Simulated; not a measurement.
**FePt3 (Isoferroplatinum): which magnetic order is lowest**

Aim: find out whether FePt3 (Isoferroplatinum) carries moments, and which collinear order costs least.

Calculated with an electronic-structure code; PBEsol; plane-wave spin-polarised DFT, collinear, PAW, self-consistent single point; PAW set soft_1.

Most raw output is cut from this account.

## Step 1: The structure

It takes space group Pm-3m (No. 221, cubic). Conventional cell: a = 3.864 Å, b = 3.864 Å, c = 3.864 Å, α = 90.00°, β = 90.00°, γ = 90.00°. Fe has 12 Pt at 2.73 Å nearest. Nearest to Pt lie 4 Fe at 2.73 Å and 8 Pt at 2.73 Å. Farther neighbours are not listed.

Structure file:

```cif
data_structure
_symmetry_space_group_name_H-M 'Pm-3m'
_symmetry_Int_Tables_number 221
_cell_length_a 3.8640
_cell_length_b 3.8640
_cell_length_c 3.8640
_cell_angle_alpha 90.000
_cell_angle_beta 90.000
_cell_angle_gamma 90.000
_cell_volume 57.69
loop_
_atom_site_label
_atom_site_type_symbol
_atom_site_symmetry_multiplicity
_atom_site_Wyckoff_symbol
_atom_site_fract_x
_atom_site_fract_y
_atom_site_fract_z
_atom_site_occupancy
Fe1 Fe 1 a 0.00000 0.00000 0.00000 1
Pt1 Pt 3 c 0.00000 0.50000 0.50000 1
```

## Step 2: Order 1, typed as ferro +

The first start has every moment pointing the same way.

Contents of input.yaml:

```yaml
crystal:
  lattice:
    - [3.864, 0.0, 0.0]
    - [0.0, 3.864, 0.0]
    - [0.0, 0.0, 3.864]
  atoms:
    - { symbol: Fe, position: [0.0, 0.0, 0.0], spin: 2.8 }
    - { symbol: Pt, position: [0.0, 0.5, 0.5] }
    - { symbol: Pt, position: [0.5, 0.0, 0.5] }
    - { symbol: Pt, position: [0.5, 0.5, 0.0] }
magnetization:
  spin_polarized: true
kpoints:
  mp_grid: { grid: [10, 10, 10] }
hamiltonian:
  xc: pbesol
  pseudopotentials: { kind: paw, paw: { folder: soft_1 }, xc_functional: pbe }
scf:
  occupations: { method: fermi_dirac, width: 0.1 }
  lower_state_search: "off"
checkpoint:
  write: ground.run
  compress: false
  write_wavefunctions: false
  write_every: 100000
```

Command:

```sh
> dft run input.yaml --threads 4 --pin off --max-ram 8192MiB --backend cpu --events-out ev --progress --plain --runs-dir out
```

Wall time 7.3 s (4 threads of Arm Neoverse V2, shared host); peak memory 0.47 GiB.

Site moment by atom:

| atom | site moment (μB) |
| --- | --- |
| Fe1 | 3.22 |
| Pt2 | 0.33 |
| Pt3 | 0.33 |
| Pt4 | 0.33 |

The run ends ferromagnetic, with moments up to 3.22 μB.

## Step 3: Start 2: antiferro q=(1/2,1/2,1/2) +−

Wavevectors q are in fractions of the reciprocal vectors of the first cell as typed.

Now an order with opposed moments, at the same cutoff and smearing.

The cell is doubled to 8 atoms to hold this order.

input.yaml, the sections that differ from step 2:

```yaml
crystal:
  lattice:
    - [7.728, 0.0, 0.0]
    - [3.864, 3.864, 0.0]
    - [3.864, 0.0, 3.864]
  atoms:
    - { symbol: Fe, position: [0.0, 0.0, 0.0], spin: 2.8 }
    - { symbol: Fe, position: [0.5, 0.0, 0.0], spin: -2.8 }
    - { symbol: Pt, position: [0.5, 0.5, 0.5] }
    - { symbol: Pt, position: [0.0, 0.5, 0.5] }
    - { symbol: Pt, position: [0.0, 0.0, 0.5] }
    - { symbol: Pt, position: [0.5, 0.0, 0.5] }
    - { symbol: Pt, position: [0.0, 0.5, 0.0] }
    - { symbol: Pt, position: [0.5, 0.5, 0.0] }
kpoints:
  mp_grid: { grid: [5, 10, 10] }
# magnetization, hamiltonian, scf, checkpoint: as in step 2
```

The job ended after 7.8 s (4 threads; peak memory 0.74 GiB; 30 s of CPU time).

Site moment by atom:

| atom | site moment (μB) |
| --- | --- |
| Fe1 | 3.31 |
| Fe2 | -3.31 |
| Pt3 | 0.00 |
| Pt4 | 0.00 |
| Pt5 | 0.00 |
| Pt6 | 0.00 |
| Pt7 | 0.00 |
| Pt8 | 0.00 |

The run ends antiferromagnetic, with moments up to 3.31 μB, 6.53 meV an atom above the first run in free energy.

## Step 4: Start 3: antiferro q=(0,1/2,1/2) +−

The density is converged from the given moments; the state reached depends on that start.

The cell is doubled to 8 atoms to hold this order.

This run holds the same structure in another cell (a 7.728 → 3.864 Å, b 5.465 → 7.728 Å, α 60.0 → 45.0°, β 45.0 → 90.0°, γ 45.0 → 90.0°).

input.yaml, the sections that differ from step 3:

```yaml
crystal:
  lattice:
    - [3.864, 0.0, 0.0]
    - [0.0, 7.728, 0.0]
    - [0.0, 3.864, 3.864]
  atoms:
    - { symbol: Fe, position: [0.0, 0.0, 0.0], spin: 2.8 }
    - { symbol: Fe, position: [0.0, 0.5, 0.0], spin: -2.8 }
    - { symbol: Pt, position: [0.0, 0.0, 0.5] }
    - { symbol: Pt, position: [0.0, 0.5, 0.5] }
    - { symbol: Pt, position: [0.5, 0.75, 0.5] }
    - { symbol: Pt, position: [0.5, 0.25, 0.5] }
    - { symbol: Pt, position: [0.5, 0.25, 0.0] }
    - { symbol: Pt, position: [0.5, 0.75, 0.0] }
kpoints:
  mp_grid: { grid: [10, 5, 10] }
# magnetization, hamiltonian, scf, checkpoint: as in step 3
```

Elapsed: 24 s, on 4 threads; peak memory 1.1 GiB.

Site moment by atom:

| atom | site moment (μB) |
| --- | --- |
| Fe1 | 3.24 |
| Fe2 | -3.24 |
| Pt3 | 0.00 |
| Pt4 | 0.00 |
| Pt5 | 0.00 |
| Pt6 | 0.00 |
| Pt7 | 0.00 |
| Pt8 | 0.00 |

The run ends antiferromagnetic, with moments up to 3.24 μB, 20.2 meV an atom below the first run in free energy.

## Step 5: Start 4: antiferro q=(0,0,1/2) +−

This order needs a doubled cell of 8 atoms.

This run holds the same structure in another cell (b 7.728 → 3.864 Å, c 5.465 → 7.728 Å, α 45.0 → 90.0°).

input.yaml, the sections that differ from step 4:

```yaml
crystal:
  lattice:
    - [3.864, 0.0, 0.0]
    - [0.0, 3.864, 0.0]
    - [0.0, 0.0, 7.728]
  atoms:
    - { symbol: Fe, position: [0.0, 0.0, 0.0], spin: 2.8 }
    - { symbol: Fe, position: [0.0, 0.0, 0.5], spin: -2.8 }
    - { symbol: Pt, position: [0.0, 0.5, 0.25] }
    - { symbol: Pt, position: [0.0, 0.5, 0.75] }
    - { symbol: Pt, position: [0.5, 0.0, 0.25] }
    - { symbol: Pt, position: [0.5, 0.0, 0.75] }
    - { symbol: Pt, position: [0.5, 0.5, 0.0] }
    - { symbol: Pt, position: [0.5, 0.5, 0.5] }
kpoints:
  mp_grid: { grid: [10, 10, 5] }
# magnetization, hamiltonian, scf, checkpoint: as in step 4
```

It took 16 s on 4 threads; peak memory 0.99 GiB; 62 s of CPU time.

The run ends antiferromagnetic, with moments up to 3.26 μB, 15.6 meV an atom below the first run in free energy.

## Step 6: The states side by side

Lowest of the starts tried; no proof of the ground state. Ranking, by row:

| typed order | final state | order kept | energy over the lowest (meV an atom) | energy (meV a magnetic atom) | largest moment (μB) | net moment (μB a cell) | atoms |
| --- | --- | --- | --- | --- | --- | --- | --- |
| antiferro q=(0,1/2,1/2) +- | antiferromagnetic | yes | 0 | 0 | 3.239 | 0 | 8 |
| antiferro q=(0,0,1/2) +- | antiferromagnetic | yes | 4.583 | 18.33 | 3.258 | 0 | 8 |
| ferro + | ferromagnetic | yes | 20.21 | 80.86 | 3.219 | 4.187 | 4 |
| antiferro q=(1/2,1/2,1/2) +- | antiferromagnetic | yes | 26.75 | 107 | 3.309 | 0 | 8 |

## Step 7: Against a Heisenberg model

Couplings from a run on the lowest state (constrained moments), for some of the shells:

| pair | distance (Å) | mean J (meV) | range within the shell (meV) |
| --- | --- | --- | --- |
| Fe–Fe | 3.86 | 0.746 | 3.4 |
| Fe–Fe | 5.46 | -5.85 | 4.0 |
| Fe–Fe | 6.69 | 0.761 | 0 |
| Fe–Fe | 7.73 | 0.791 | 0.55 |
| Fe–Fe | 8.64 | 0.149 | 0.45 |
| Fe–Fe | 9.46 | 0.204 | 0.29 |

With E = −Σ J e·e over ordered pairs, summed pair by pair out to 10.93 Å, the orders cost (meV a magnetic atom):

| typed order | self-consistent | from the couplings |
| --- | --- | --- |
| antiferro q=(0,1/2,1/2) +- | 0.0 | 0.0 |
| antiferro q=(0,0,1/2) +- | 18.3 | -17.8 |
| ferro + | 80.9 | 63.9 |
| antiferro q=(1/2,1/2,1/2) +- | 107.0 | 92.2 |

## Step 8: Results

```json
{
  "lowest state found": "antiferromagnetic (typed antiferro q=(0,1/2,1/2) +−)",
  "largest site moment in that state": "3.24 μB",
  "net moment a cell in that state": "0 μB",
  "next state": "antiferromagnetic, 18.3 meV a magnetic atom higher"
}
```

What this shows: Of the runs that finished, the antiferromagnetic state from the start «antiferro q=(0,1/2,1/2) +−» lies lowest, with moments up to 3.24 μB, 18 meV a magnetic atom below the next, another antiferromagnetic state. The moments on Fe change by no more than 3 % between the orders, so they keep their size. A coupling run on the lowest state with moments reads a negative rotation (-36 meV a cell at q = (0.00, 0.00, -0.50) of its cell, a point of a coarse mesh), so another order, collinear or not, may lie lower; for orders in the ranking the self-consistent energies outweigh this reading. The couplings rank the orders otherwise than the self-consistent runs; why was not tested. These are free energies at a smearing of 0.1 eV.

Caveats: Only free energies at a smearing of 0.1 eV are compared; with states at the Fermi level the differences shift at zero width. Only the starts of this study were tried; further patterns, canted and longer-period orders are not in the ranking. The cell is a database entry; whether it is the phase that this substance takes at low temperature was not checked, so the results belong to this structure alone. The program's own search for lower states was off in the run that this rests on.

[Logs and program files are shortened in this print: banners, set-up blocks, solver, clock and traceback lines can be left out without a mark of their own.]

[Logs are printed without paths, hosts, clocks, repeated set-up lines and the standing remarks that a program may print on its own settings, such as how far it seeks lower states.]

[Hosts, paths, dates, database ids (printed as entryN), source tags and the programs' standing remarks are cut or masked in the printed files.]

[Where a cell is said to come from a database of computed structures, the database is the Materials Project.]
